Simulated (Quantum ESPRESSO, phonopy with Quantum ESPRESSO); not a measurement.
# Grüneisen parameters and expansion of BeS (F-43m), part 7 of 8

Which modes of BeS drive its thermal expansion?

Experimental results on record:
- heat capacity C_P per formula unit 34.2 J/mol/K and bulk modulus 105 GPa near room temperature (given in “High-Throughput Prediction of Finite-Temperature Properties using the Quasi-Harmonic Approximation”, 2016, arXiv:1603.06924)

Quantum ESPRESSO 7.5; DFT LDA, scalar-relativistic, plane waves, PseudoDojo norm-conserving pseudopotentials.

So far. Step 16 (Phonons, V/V0 0.985): No mode is imaginary beyond numerical noise along the path. The highest zone-centre mode (no LO–TO term) moved by +2.2 % for a volume change of -1.5 %. Step 16 (Phonons, V/V0 0.985): The time given is that of the 2 pw.x runs on displaced cells behind this step.

The database entry behind the starting cell differs from later determinations by our own check (0.1 to 0.3 % short, probably kX units), so it need not match the best structure at ambient conditions.

## (17) Ground state at this cell, V/V0 1.03

A tight ground state at this cell gives the energy of this member; its pressure is the stress at this cutoff, which can carry an offset from the finite basis.

This step: DFT LDA, scalar-relativistic, plane waves, PseudoDojo norm-conserving pseudopotentials (Quantum ESPRESSO 7.5).

System of this step: BeS. It takes space group F-43m (No. 216, cubic). Conventional cell: a = 4.843 Å, b = 4.843 Å, c = 4.843 Å, α = 90.00°, β = 90.00°, γ = 90.00°. Be has 4 S at 2.10 Å nearest. Nearest to S lie 4 Be at 2.10 Å. Farther neighbours and most contacts between anions are not listed.

scf.in

```
 &control
    calculation='scf',
    prefix='x',
    outdir='./tmp',
    pseudo_dir='./pseudo',
    tprnfor=.true.,
    tstress=.true.,
 /
 &system
    ibrav=0,
    nat=2,
    ntyp=2,
    ecutwfc=88.0,
    occupations='fixed',
    nbnd=7,
 /
 &electrons
    conv_thr=1.0d-12,
    mixing_beta=0.7,
    electron_maxstep=100,
 /
ATOMIC_SPECIES
 Be      9.0122  Be.upf
 S      32.0600  S.upf
CELL_PARAMETERS angstrom
     0.000000000    2.421617843    2.421617843
     2.421617843    0.000000000    2.421617843
     2.421617843    2.421617843    0.000000000
ATOMIC_POSITIONS crystal
 Be     0.000000000   0.000000000   0.000000000
 S      0.250000000   0.250000000   0.250000000
K_POINTS automatic
 8 8 8 0 0 0
```

Started as:

```sh
> OMP_NUM_THREADS=1 mpirun -n 8 pw.x -nk 8 -in scf.in > scf.out
```

The program printed:

```text
[banner, memory and clock lines left out]
Program PWSCF v.7.5

     Message from routine setup:
     using ibrav=0 with symmetry is DISCOURAGED, use correct ibrav instead

     G-vector sticks info

     bravais-lattice index     =            0
     lattice parameter (alat)  =       6.4717  a.u.
     unit-cell volume          =     191.6653 (a.u.)^3
     number of atoms/cell      =            2
     number of atomic types    =            2
     number of electrons       =        10.00
[...]
atom    2 type  2   force =    -0.00000000    0.00000000    0.00000000

     Total force =     0.000000     Total SCF correction =     0.000000

     Computing stress (Cartesian axis) and pressure

          total   stress  (Ry/bohr**3)                   (kbar)     P=      -28.64
  -0.00019466   0.00000000   0.00000000          -28.64        0.00        0.00
   0.00000000  -0.00019466   0.00000000            0.00      -28.64        0.00
   0.00000000   0.00000000  -0.00019466            0.00        0.00      -28.64

     XML data file, charge density, pseudopotentials, collected wavefunctions
[key lines of the parts left out:]
!    total energy              =     -49.94190988 Ry
convergence has been achieved in  12 iterations
```

The job ended after 2.9 s (8 MPI ranks of Arm Neoverse V1, shared host; 23 s of CPU time).

The run ends at a pressure of -2.86 GPa.

## (18) Born charges and dielectric tensor

In a polar crystal the Born charges and ε∞ give the long-range dipole term that a finite supercell misses. They are those of this k-mesh and were not tested on a denser one; where the gap is small they converge slowly, and the LO modes with them.

ph.in

```
phonons
 &inputph
    prefix='x',
    outdir='./tmp',
    fildyn='x.dyn',
    tr2_ph=1.0d-18,
    epsil=.true.,
 /
0.000000000 0.000000000 0.000000000
```

scf.in is that of step 17.

Started as:

```sh
> OMP_NUM_THREADS=1 mpirun -n 8 ph.x -nk 8 -in ph.in > ph.out
```

The program printed:

```text
[banner, memory and clock lines left out]
Program PHONON v.7.5

     ./tmp/x.save/

     IMPORTANT: XC functional enforced from input :
     Exchange-correlation= PW
                           (   1   4   0   0   0   0   0)
     Any further DFT definition will be discarded
     Please, verify this is what you really want

     G-vector sticks info

     Reading collected, re-writing distributed wavefunctions in ./tmp/

     Number and degeneracy of irreps per q-point
       N         xq(1)         xq(2)         xq(3)   N irreps
[...]
freq (    1) =       0.060545 [THz] =       2.019566 [cm-1]
     freq (    2) =       0.060545 [THz] =       2.019566 [cm-1]
     freq (    3) =       0.060545 [THz] =       2.019566 [cm-1]
     freq (    4) =      17.054097 [THz] =     568.863440 [cm-1]
     freq (    5) =      17.054097 [THz] =     568.863440 [cm-1]
     freq (    6) =      17.054097 [THz] =     568.863440 [cm-1]
 **************************************************************************

     Mode symmetry, T_d (-43m)  point group:

     freq (   1-   3) =          2.0  [cm-1]   --> T_2  G_15 P_4   I+R
     freq (   4-   6) =        568.9  [cm-1]   --> T_2  G_15 P_4   I+R
```

The job ended after 30 s (8 MPI ranks).

ε∞:

```
5.41 0.00 0.00
0.00 5.41 0.00
0.00 0.00 5.41
```

The Born charges sum to zero within 0.0085 e; the rest is removed before use. Acoustic frequencies in this log differ from zero by the error of the sum rule, which ph.x does not impose.

## (19) A displaced supercell

One atom (for the harmonic constants) or a pair of atoms (for the cubic ones) is moved by a few hundredths of an ångström; the forces on all atoms give a column of force constants. The threshold is tight because the forces are small.

System of this step: BeS. It takes space group Cm (No. 8, monoclinic). Conventional cell: a = 11.863 Å, b = 6.849 Å, c = 6.849 Å, α = 90.00°, β = 125.26°, γ = 90.00°. Nearest to Be lie 4 S at 2.08 to 2.11 Å. Nearest to Be lie 4 S at 2.10 Å. Be has 4 S at 2.10 Å nearest. Be has 4 S at 2.10 Å nearest. Farther neighbours and most contacts between anions are not listed.

disp-00001.in

```
 &control
    calculation='scf',
    prefix='x',
    outdir='./tmp',
    pseudo_dir='./pseudo',
    tprnfor=.true.,
    disk_io='none',
 /
 &system
    ibrav=0,
    nat=16,
    ntyp=2,
    ecutwfc=88.0,
    occupations='fixed',
    nbnd=42,
 /
 &electrons
    conv_thr=1.0d-11,
    mixing_beta=0.7,
    electron_maxstep=100,
 /
ATOMIC_SPECIES
 Be      9.0122  Be.upf
 S      32.0600  S.upf
CELL_PARAMETERS angstrom
     0.000000000    4.843235687    4.843235687
     4.843235687    0.000000000    4.843235687
     4.843235687    4.843235687    0.000000000
ATOMIC_POSITIONS crystal
 Be     0.002919977   0.000000000   0.000000000
 Be     0.500000000   0.000000000   0.000000000
 Be     0.000000000   0.500000000   0.000000000
 Be     0.500000000   0.500000000   0.000000000
 Be     0.000000000   0.000000000   0.500000000
 Be     0.500000000   0.000000000   0.500000000
 Be     0.000000000   0.500000000   0.500000000
 Be     0.500000000   0.500000000   0.500000000
 S      0.125000000   0.125000000   0.125000000
 S      0.625000000   0.125000000   0.125000000
 S      0.125000000   0.625000000   0.125000000
 S      0.625000000   0.625000000   0.125000000
 S      0.125000000   0.125000000   0.625000000
 S      0.625000000   0.125000000   0.625000000
 S      0.125000000   0.625000000   0.625000000
 S      0.625000000   0.625000000   0.625000000
K_POINTS automatic
 3 3 3 0 0 0
```

Started as:

```sh
> OMP_NUM_THREADS=1 mpirun -n 4 pw.x -nk 4 -in disp-00001.in > disp-00001.out
```

The program printed:

```text
[banner, memory and clock lines left out]
Program PWSCF v.7.5

     Message from routine setup:
     using ibrav=0 with symmetry is DISCOURAGED, use correct ibrav instead

     G-vector sticks info

     bravais-lattice index     =            0
     lattice parameter (alat)  =      12.9434  a.u.
     unit-cell volume          =    1533.3221 (a.u.)^3
     number of atoms/cell      =           16
     number of atomic types    =            2
     number of electrons       =        80.00
[...]
atom    1 type  1   force =    -0.00022072   -0.00521286   -0.00521286
     atom    2 type  1   force =     0.00000362    0.00078327    0.00078327
     atom    3 type  1   force =     0.00037693   -0.00054221    0.00040849
[...]
atom   15 type  2   force =    -0.00001789   -0.00000815   -0.00000815
     atom   16 type  2   force =     0.00001756   -0.00000795   -0.00000795

     Total force =     0.008764     Total SCF correction =     0.000002
     Message from routine punch:
     Nothing written, as per user request (disk_io='none')
[key lines of the parts left out:]
!    total energy              =    -399.53341270 Ry
convergence has been achieved in  13 iterations
```

It took 1.8 min on 4 MPI ranks; 7.3 min of CPU time.

## (20) Lattice dynamics at this volume, V/V0 1.03

This step: DFT LDA, scalar-relativistic, plane waves, PseudoDojo norm-conserving pseudopotentials (phonopy with Quantum ESPRESSO 4.10.0 / 7.5).

Elapsed: 1.8 min, on 8 threads; 15 min of CPU time.

Phonopy, LO-TO term from ph.x's tensors. The phonon branches at the labelled points (cm⁻¹):

```tsv
point	branch 1	branch 2	branch 3	branch 4	branch 5	branch 6
Γ	0	0	0	569	569	661
halfway	155	155	256	543	543	660
X	231	231	366	512	512	656
halfway	227	251	359	516	520	645
U	214	287	341	525	538	618
jump to K	214	287	341	525	538	618
halfway	131	192	264	556	559	629
Γ	0	0	0	569	569	661
halfway	114	114	249	560	560	640
L	163	163	364	549	549	611
halfway	195	246	348	536	565	594
W	262	266	335	518	570	592
halfway	246	247	352	515	530	634
X	231	231	366	512	512	656
```

The phonon branches as a text plot (rows in cm⁻¹):

```
    648 |****************        ************                ****
    620 |                **   ***            *******        *
    593 |                  ***                      ********
    565 |*****             *********************    *********
    537 |     ****       *****                  ********     *
    510 |         ********                              *********
    482 |
    455 |
    427 |
    400 |
    372 |          *****                         ****          **
    344 |         *     ***                    **    **********
    317 |                  ***
    289 |       **       ***  **             **         **
    262 |     **       **   **  *           *          *  ***
    234 |          ******     **                      * **   ****
    207 |    *    *      ***     **        *         ***
    179 |       **          **  *                 ****
    152 |  ** **              ** ****          ***
    124 |    *                  *        ** ***
     96 |                        ****      *
     69 | ***                      ***  ***
     41 | *                          *  *
     14 |*                            **
         Γ           X  U|K            Γ         L        W     X
```

No mode is imaginary beyond numerical noise along the path. The highest zone-centre mode (no LO–TO term) moved by -4.2 % for a volume change of +3.0 %.

The time given is that of the 2 pw.x runs on displaced cells behind this step.

## (21) Ground state at this cell, V/V0 0.97

A tight ground state at this cell gives the energy of this member; its pressure is the stress at this cutoff, which can carry an offset from the finite basis.

This step: DFT LDA, scalar-relativistic, plane waves, PseudoDojo norm-conserving pseudopotentials (Quantum ESPRESSO 7.5).

System of this step: BeS. It takes space group F-43m (No. 216, cubic). The conventional cell has a = 4.747 Å, b = 4.747 Å, c = 4.747 Å, α = 90.00°, β = 90.00°, γ = 90.00°. Nearest to Be lie 4 S at 2.06 Å. S has 4 Be at 2.06 Å nearest. Farther neighbours and most contacts between anions are not listed.

scf.in, as its differences from that of step 18:

```diff
@@ -25,5 +25,5 @@
 CELL_PARAMETERS angstrom
-     0.000000000    2.421617843    2.421617843
-     2.421617843    0.000000000    2.421617843
-     2.421617843    2.421617843    0.000000000
+     0.000000000    2.373652348    2.373652348
+     2.373652348    0.000000000    2.373652348
+     2.373652348    2.373652348    0.000000000
 ATOMIC_POSITIONS crystal
```

Started as:

```sh
> OMP_NUM_THREADS=1 mpirun -n 8 pw.x -nk 8 -in scf.in > scf.out
```

The program printed:

```text
[banner, memory and clock lines left out]
Program PWSCF v.7.5

     Message from routine setup:
     using ibrav=0 with symmetry is DISCOURAGED, use correct ibrav instead

     G-vector sticks info

     bravais-lattice index     =            0
     lattice parameter (alat)  =       6.3435  a.u.
     unit-cell volume          =     180.5003 (a.u.)^3
     number of atoms/cell      =            2
     number of atomic types    =            2
     number of electrons       =        10.00
[...]
atom    2 type  2   force =     0.00000000   -0.00000000   -0.00000000

     Total force =     0.000000     Total SCF correction =     0.000000

     Computing stress (Cartesian axis) and pressure

          total   stress  (Ry/bohr**3)                   (kbar)     P=       32.87
   0.00022344   0.00000000   0.00000000           32.87        0.00        0.00
   0.00000000   0.00022344  -0.00000000            0.00       32.87       -0.00
   0.00000000   0.00000000   0.00022344            0.00        0.00       32.87

     XML data file, charge density, pseudopotentials, collected wavefunctions
[key lines of the parts left out:]
!    total energy              =     -49.94185045 Ry
convergence has been achieved in   9 iterations
```

Elapsed: 2.6 s, on 8 MPI ranks.

The run ends at a pressure of 3.29 GPa.

## (22) Zone-centre response

In a polar crystal the Born charges and ε∞ give the long-range dipole term that a finite supercell misses. They are those of this k-mesh and were not tested on a denser one; where the gap is small they converge slowly, and the LO modes with them.

ph.in is that of step 18.

scf.in is that of step 21.

Started as:

```sh
> OMP_NUM_THREADS=1 mpirun -n 8 ph.x -nk 8 -in ph.in > ph.out
```

The program printed:

```text
[banner, memory and clock lines left out]
Program PHONON v.7.5

     ./tmp/x.save/

     IMPORTANT: XC functional enforced from input :
     Exchange-correlation= PW
                           (   1   4   0   0   0   0   0)
     Any further DFT definition will be discarded
     Please, verify this is what you really want

     G-vector sticks info

     Reading collected, re-writing distributed wavefunctions in ./tmp/

     Number and degeneracy of irreps per q-point
       N         xq(1)         xq(2)         xq(3)   N irreps
[...]
freq (    1) =       0.100000 [THz] =       3.335646 [cm-1]
     freq (    2) =       0.100000 [THz] =       3.335646 [cm-1]
     freq (    3) =       0.100000 [THz] =       3.335646 [cm-1]
     freq (    4) =      18.576534 [THz] =     619.646481 [cm-1]
     freq (    5) =      18.576534 [THz] =     619.646481 [cm-1]
     freq (    6) =      18.576534 [THz] =     619.646481 [cm-1]
 **************************************************************************

     Mode symmetry, T_d (-43m)  point group:

     freq (   1-   3) =          3.3  [cm-1]   --> T_2  G_15 P_4   I+R
     freq (   4-   6) =        619.6  [cm-1]   --> T_2  G_15 P_4   I+R
```

Elapsed: 29 s, on 8 MPI ranks.

The Born charges sum to zero within 0.0097 e; the rest is removed before use. Acoustic frequencies in this log differ from zero by the error of the sum rule, which ph.x does not impose.

## (23) Forces on a displaced cell

One atom (for the harmonic constants) or a pair of atoms (for the cubic ones) is moved by a few hundredths of an ångström; the forces on all atoms give a column of force constants. The threshold is tight because the forces are small.

System of this step: BeS. It takes space group Cm (No. 8, monoclinic). Conventional cell: a = 11.628 Å, b = 6.714 Å, c = 6.714 Å, α = 90.00°, β = 125.26°, γ = 90.00°. Nearest to Be lie 4 S at 2.04 to 2.07 Å. Nearest to Be lie 4 S at 2.06 Å. Be has 4 S at 2.06 Å nearest. Be has 4 S at 2.06 Å nearest. Farther neighbours and most contacts between anions are not listed.

disp-00001.in, as its differences from that of step 19:

```diff
@@ -25,7 +25,7 @@
 CELL_PARAMETERS angstrom
-     0.000000000    4.843235687    4.843235687
-     4.843235687    0.000000000    4.843235687
-     4.843235687    4.843235687    0.000000000
+     0.000000000    4.747304695    4.747304695
+     4.747304695    0.000000000    4.747304695
+     4.747304695    4.747304695    0.000000000
 ATOMIC_POSITIONS crystal
- Be     0.002919977   0.000000000   0.000000000
+ Be     0.002978982   0.000000000   0.000000000
  Be     0.500000000   0.000000000   0.000000000
```

Started as:

```sh
> OMP_NUM_THREADS=1 mpirun -n 4 pw.x -nk 4 -in disp-00001.in > disp-00001.out
```

The program printed:

```text
[banner, memory and clock lines left out]
Program PWSCF v.7.5

     Message from routine setup:
     using ibrav=0 with symmetry is DISCOURAGED, use correct ibrav instead

     G-vector sticks info

     bravais-lattice index     =            0
     lattice parameter (alat)  =      12.6871  a.u.
     unit-cell volume          =    1444.0024 (a.u.)^3
     number of atoms/cell      =           16
     number of atomic types    =            2
     number of electrons       =        80.00
[...]
atom    1 type  1   force =    -0.00026623   -0.00611616   -0.00611616
     atom    2 type  1   force =     0.00000351    0.00080288    0.00080288
     atom    3 type  1   force =     0.00038333   -0.00054688    0.00042169
[...]
atom   15 type  2   force =    -0.00001920   -0.00001043   -0.00001043
     atom   16 type  2   force =     0.00001865   -0.00001009   -0.00001009

     Total force =     0.010415     Total SCF correction =     0.000006
     Message from routine punch:
     Nothing written, as per user request (disk_io='none')
[key lines of the parts left out:]
!    total energy              =    -399.53264570 Ry
convergence has been achieved in  13 iterations
```

Run time: 1.8 min. Hardware: 4 MPI ranks; 7.3 min of CPU time.

## (24) Lattice dynamics at this volume, V/V0 0.97

This step: DFT LDA, scalar-relativistic, plane waves, PseudoDojo norm-conserving pseudopotentials (phonopy with Quantum ESPRESSO 4.10.0 / 7.5).

It took 1.8 min on 8 threads; 15 min of CPU time.

Phonopy, LO-TO term from ph.x's tensors. The phonon branches at the labelled points (cm⁻¹):

```tsv
point	branch 1	branch 2	branch 3	branch 4	branch 5	branch 6
Γ	0	0	0	620	620	701
halfway	154	154	272	598	598	700
X	227	227	390	573	573	696
halfway	223	250	383	576	578	686
U	210	289	365	584	592	663
jump to K	210	289	365	584	592	662
halfway	128	195	279	609	612	671
Γ	0	0	0	620	620	701
halfway	112	112	264	612	612	681
L	160	160	385	605	605	653
halfway	192	250	368	593	613	642
W	263	265	359	578	613	644
halfway	244	245	376	576	586	677
X	227	227	390	573	573	696
```

The phonon branches as a text plot (rows in cm⁻¹):

```
    687 |****************        ************                ****
    657 |                ***  ***            *********  *****
    628 |****               **   ***********          ***
    599 |    *****       **********         ************ *****
    570 |         *********                             *********
    541 |
    511 |
    482 |
    453 |
    424 |
    394 |          *****                         ****         ***
    365 |         *     ****                   **    *********
    336 |                   **
    307 |       **         *  **             **
    278 |     **         ** **  *           *          *****
    248 |              **     **                      *  ******
    219 |    *    *********      **        *         * **      **
    190 |       **         ***  *                   ***
    161 |  ** **              ** ****          ******
    131 |    *                  *        **  **
    102 |                        ****      **
     73 | ***                      ***  ***
     44 | *                          *  *
     15 |*                            **
         Γ           X  U|K            Γ         L        W     X
```

No mode is imaginary beyond numerical noise along the path. The highest zone-centre mode (no LO–TO term) moved by +4.4 % for a volume change of -3.0 %.

The time given is that of the 2 pw.x runs on displaced cells behind this step.

(Part 7 of 8 ends here.)

[Logs are printed without paths, hosts, clocks, repeated set-up lines and the standing remarks that a program may print on its own settings, such as how far it seeks lower states.]

[Hosts, paths, dates, database ids (printed as entryN), source tags and the programs' standing remarks are cut or masked in the printed files.]

[A step with changed settings may run another functional than the one named; its input shows which.]

[Of the runs on displaced cells, only some may be shown.]
